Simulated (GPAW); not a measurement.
## A GW chain in GPAW: HfSeS (P3m1)

How does a plane-wave GW calculation on HfSeS (P3m1) run from the first input to the gap?

Program: GPAW 26.7.0. Level of theory: LDA and many-body steps on it, plane waves. Results are calculated unless marked as measured.

This is a report of a sequence of runs, with most program output left out.

## (1) The structure

It takes space group P3m1 (No. 156, trigonal). The conventional cell has a = 3.702 Å, b = 3.702 Å, c = 6.283 Å, α = 90.00°, β = 90.00°, γ = 120.00°. Hf has 3 S at 2.54 Å and 3 Se at 2.67 Å nearest. Se has 3 Hf at 2.67 Å nearest. Nearest to S lie 3 Hf at 2.54 Å. Farther neighbours and most contacts between anions are not listed.

As a file:

```cif
data_structure
_symmetry_space_group_name_H-M 'P3m1'
_symmetry_Int_Tables_number 156
_cell_length_a 3.7020
_cell_length_b 3.7020
_cell_length_c 6.2832
_cell_angle_alpha 90.000
_cell_angle_beta 90.000
_cell_angle_gamma 120.000
_cell_volume 74.57
loop_
_atom_site_label
_atom_site_type_symbol
_atom_site_symmetry_multiplicity
_atom_site_Wyckoff_symbol
_atom_site_fract_x
_atom_site_fract_y
_atom_site_fract_z
_atom_site_occupancy
Hf1 Hf 1 c 0.66667 0.33333 0.98812 1
Se1 Se 1 a 0.00000 0.00000 0.24248 1
S1 S 1 b 0.33333 0.66667 0.76939 1
```

The cell and positions are those that the Materials Project relaxed with its own functionals (PBE, PBE+U or r2SCAN), kept fixed. Spin-orbit coupling is left out unless a step names it.

## (2) Ground state

This step: GPAW 26.7.0; DFT, LDA, plane waves, PAW.

The ground-state density comes first.

run.py

```python
import json
import numpy as np
from gpaw.mpi import world
from ase import Atoms
from gpaw import GPAW, PW, FermiDirac

atoms = Atoms(['Hf', 'Se', 'S'],
    cell=[[3.7020407655, 0.0000000000, 0.0000000000],
      [-1.8510203827, 3.2060613488, 0.0000000000],
      [0.0000000000, 0.0000000000, 6.2831612907]],
    scaled_positions=[[0.6666666667, 0.3333333333, 0.9881210900],
      [0.0000000000, 0.0000000000, 0.2424842600],
      [0.3333333333, 0.6666666667, 0.7693946500]],
    pbc=(True, True, True))
calc = GPAW(mode=PW(450),
    xc='LDA',
    kpts={'size': (6, 6, 4), 'gamma': True},
    occupations=FermiDirac(0.001),
    nbands=-7,
    convergence={'density': 1e-6, 'bands': -3},
    maxiter=100,
    txt='gs.txt')
atoms.calc = calc
res = {'energy': atoms.get_potential_energy()}
kpts = calc.get_ibz_k_points()
res['kpts'] = kpts
res['eigenvalues'] = [calc.get_eigenvalues(kpt=k) for k in range(len(kpts))]
res['n_electrons'] = calc.get_number_of_electrons()
calc.write('gs.gpw')

if world.rank == 0:
    with open('result.json', 'w') as f:
        json.dump(res, f, default=lambda x: x.tolist())
```

Command:

```
mpirun -n 4 gpaw python run.py
```

Run time: 6.5 s. Hardware: 4 MPI ranks of Intel Xeon 6975P-C (Granite Rapids), shared host; peak memory 0.69 GiB.

Numbers from this step:

```yaml
total_energy: -21.45 eV
gap: 0.6467 eV
k_of_the_valence_top: 0, 0, 0
k_of_the_conduction_bottom: 0.5, 0.5, 0.5
least_direct_gap: 1.471 eV
```

The gap is indirect, with the least direct gap 0.82 eV higher.

## (3) Empty states on the mesh, 3×3×2 mesh, 352 bands

The sums over transitions need many empty states on a uniform mesh; this step solves for them.

run.py

```python
import json
import numpy as np
from gpaw.mpi import world
from gpaw import GPAW

calc = GPAW('gs.gpw').fixed_density(kpts={'size': (3, 3, 2), 'gamma': True},
    parallel={'domain': 1, 'band': 1},
    txt='nscf.txt')
calc.diagonalize_full_hamiltonian(nbands=352)
calc.write('full.gpw', mode='all')
res = {}
kpts = calc.get_ibz_k_points()
res['kpts'] = kpts
res['eigenvalues'] = [calc.get_eigenvalues(kpt=k) for k in range(len(kpts))]
res['n_electrons'] = calc.get_number_of_electrons()

if world.rank == 0:
    with open('result.json', 'w') as f:
        json.dump(res, f, default=lambda x: x.tolist())
```

Command:

```
mpirun -n 4 gpaw python run.py
```

The job ended after 13 s (4 MPI ranks; peak memory 1.4 GiB).

Numbers from this step:

```
gap                                                           : 0.8242 eV
k of the valence top                                          : 0, 0, 0
k of the conduction bottom                                    : 0.3333, 0, 0.5
least direct gap                                              : 1.471 eV
k points computed                                             : 6
lowest point of the top converged band, above the valence top : 148.9962 eV
```

On this mesh the gap is 0.824 eV. The earlier step found 0.647 eV, so this mesh misses an edge.

## (4) Screening and self-energy, 3×3×2 mesh, 159 bands, screening to 96 eV

G0W0 replaces the xc potential by the self-energy, built once from these orbitals. Only a window of levels is corrected, while the sums run over the empty bands that the input names.

This step: G0W0 on LDA, plane waves, PAW.

run.py

```python
import json
import numpy as np
from gpaw.mpi import world
from gpaw.response.g0w0 import G0W0

gw = G0W0('full.gpw',
    filename='gw',
    kpts=[0, 3],
    bands=(10, 14),
    ecut=96,
    nbands=159,
    integrate_gamma='WS',
    ppa=True)
gw.calculate()
res = {mode: {k: v for k, v in r.items() if k != 'sigma_eskwn'}
       for mode, r in gw.all_results.items()}

if world.rank == 0:
    with open('result.json', 'w') as f:
        json.dump(res, f, default=lambda x: x.tolist())
```

Command:

```
mpirun -n 4 gpaw python run.py
```

Wall time 19 s (4 MPI ranks); peak memory 1.4 GiB; 74 s of CPU time.

This step gave:

```yaml
g0w0_gap_on_the_points_computed: 1.862 eV
least_direct_g0w0_gap_on_the_computed_points: 2.700 eV
z_at_the_valence_top: 0.7842
z_at_the_conduction_bottom: 0.7937
starting_gap_on_the_mesh: 0.8242 eV
k_of_the_valence_top: 0, 0, 0
k_of_the_conduction_bottom: 0.3333, 0, 0.5
```

The gap on the mesh goes from 0.82 eV to 1.86 eV, a correction of +1.04 eV. The start differs from the 0.65 eV found before because the two sample other k points.

Limits: finite bands, cutoff and mesh; no spin-orbit coupling; coarse k mesh. v1 is the top filled band, c1 the lowest empty one. The levels before and after the correction (eV, zero at the valence-band top of each column):

```tsv
	conduction bottom	valence top
Kohn-Sham	0.82	0.00
G0W0	1.86	0.00
```

```tsv
	level	energy (eV)
Kohn-Sham	Γ v2-v1	0.000
Kohn-Sham	Γ c1-c2	1.471
Kohn-Sham	(0.333 0 0.5) v2	-1.159
Kohn-Sham	(0.333 0 0.5) v1	-1.124
Kohn-Sham	(0.333 0 0.5) c1	0.824
Kohn-Sham	(0.333 0 0.5) c2	3.055
G0W0	Γ v2-v1	0.000
G0W0	Γ c1-c2	2.700
G0W0	(0.333 0 0.5) v2	-1.223
G0W0	(0.333 0 0.5) v1	-1.174
G0W0	(0.333 0 0.5) c1	1.862
G0W0	(0.333 0 0.5) c2	4.371
```

## (5) Where the time went

Times are wall times on 4 MPI ranks of Intel Xeon 6975P-C (Granite Rapids), shared host, good to a factor of about two.

```tsv
step	time	share	memory (GiB)
ground state	6.5 s	17 %	0.69
empty states on the mesh	13 s	34 %	1.4
screening and self-energy	19 s	49 %	1.4
```

## (6) Outcome

```json
{
  "LDA gap": "0.65 eV, indirect",
  "G0W0 gap on the mesh": "1.86 eV",
  "G0W0 gap over the zone (rigid shift)": "1.68 eV",
  "GW settings": "3×3×2 mesh, 159 bands, screening to 96 eV, Godby-Needs plasmon pole",
  "known limits": "not at the basis limit; no spin-orbit coupling; coarse k mesh"
}
```

What this shows: G0W0 moves the gap on the mesh from 0.82 eV to 1.86 eV (+1.04 eV), with Z of 0.78 and 0.79 at the edges. The mesh misses the band edges by 0.18 eV in all; a rigid shift gives 1.68 eV for the zone. Only 2 of the mesh's irreducible points were corrected, so a valley elsewhere could overtake. Bands and cutoff are finite, so the gap is not at the basis limit. The miss can reach some tenths of an eV and take either sign; the mesh is an error of its own. These stock PAW sets were not made for GW; the filled d or f shell of Hf and Se lies in the frozen core, which bears on start and correction. In the G0W0 run levels were corrected at 2 k points alone, so a gap called «on the mesh» is the least over those, and an edge elsewhere would be missed. A denser mesh or path gives a starting gap of 0.65 eV: the GW mesh misses a band edge, so its gaps are not the fundamental one. The 3×3×2 mesh is coarse for this cell, which bears on the long-range parts of exchange and screening. The many-body steps are scalar-relativistic: spin-orbit coupling is not in them.

[Paths, hosts, dates, memory and timing lines, banners, echoed tables and standing remarks are left out of the program output.]

[Logs are printed without paths, hosts, clocks, repeated set-up lines and the standing remarks that a program may print on its own settings, such as how far it seeks lower states.]

[Runs of the session that timed out or met a known fault of the program may be left out.]

[Hosts, paths, dates, database ids (printed as entryN), source tags and the programs' standing remarks are cut or masked in the printed files.]
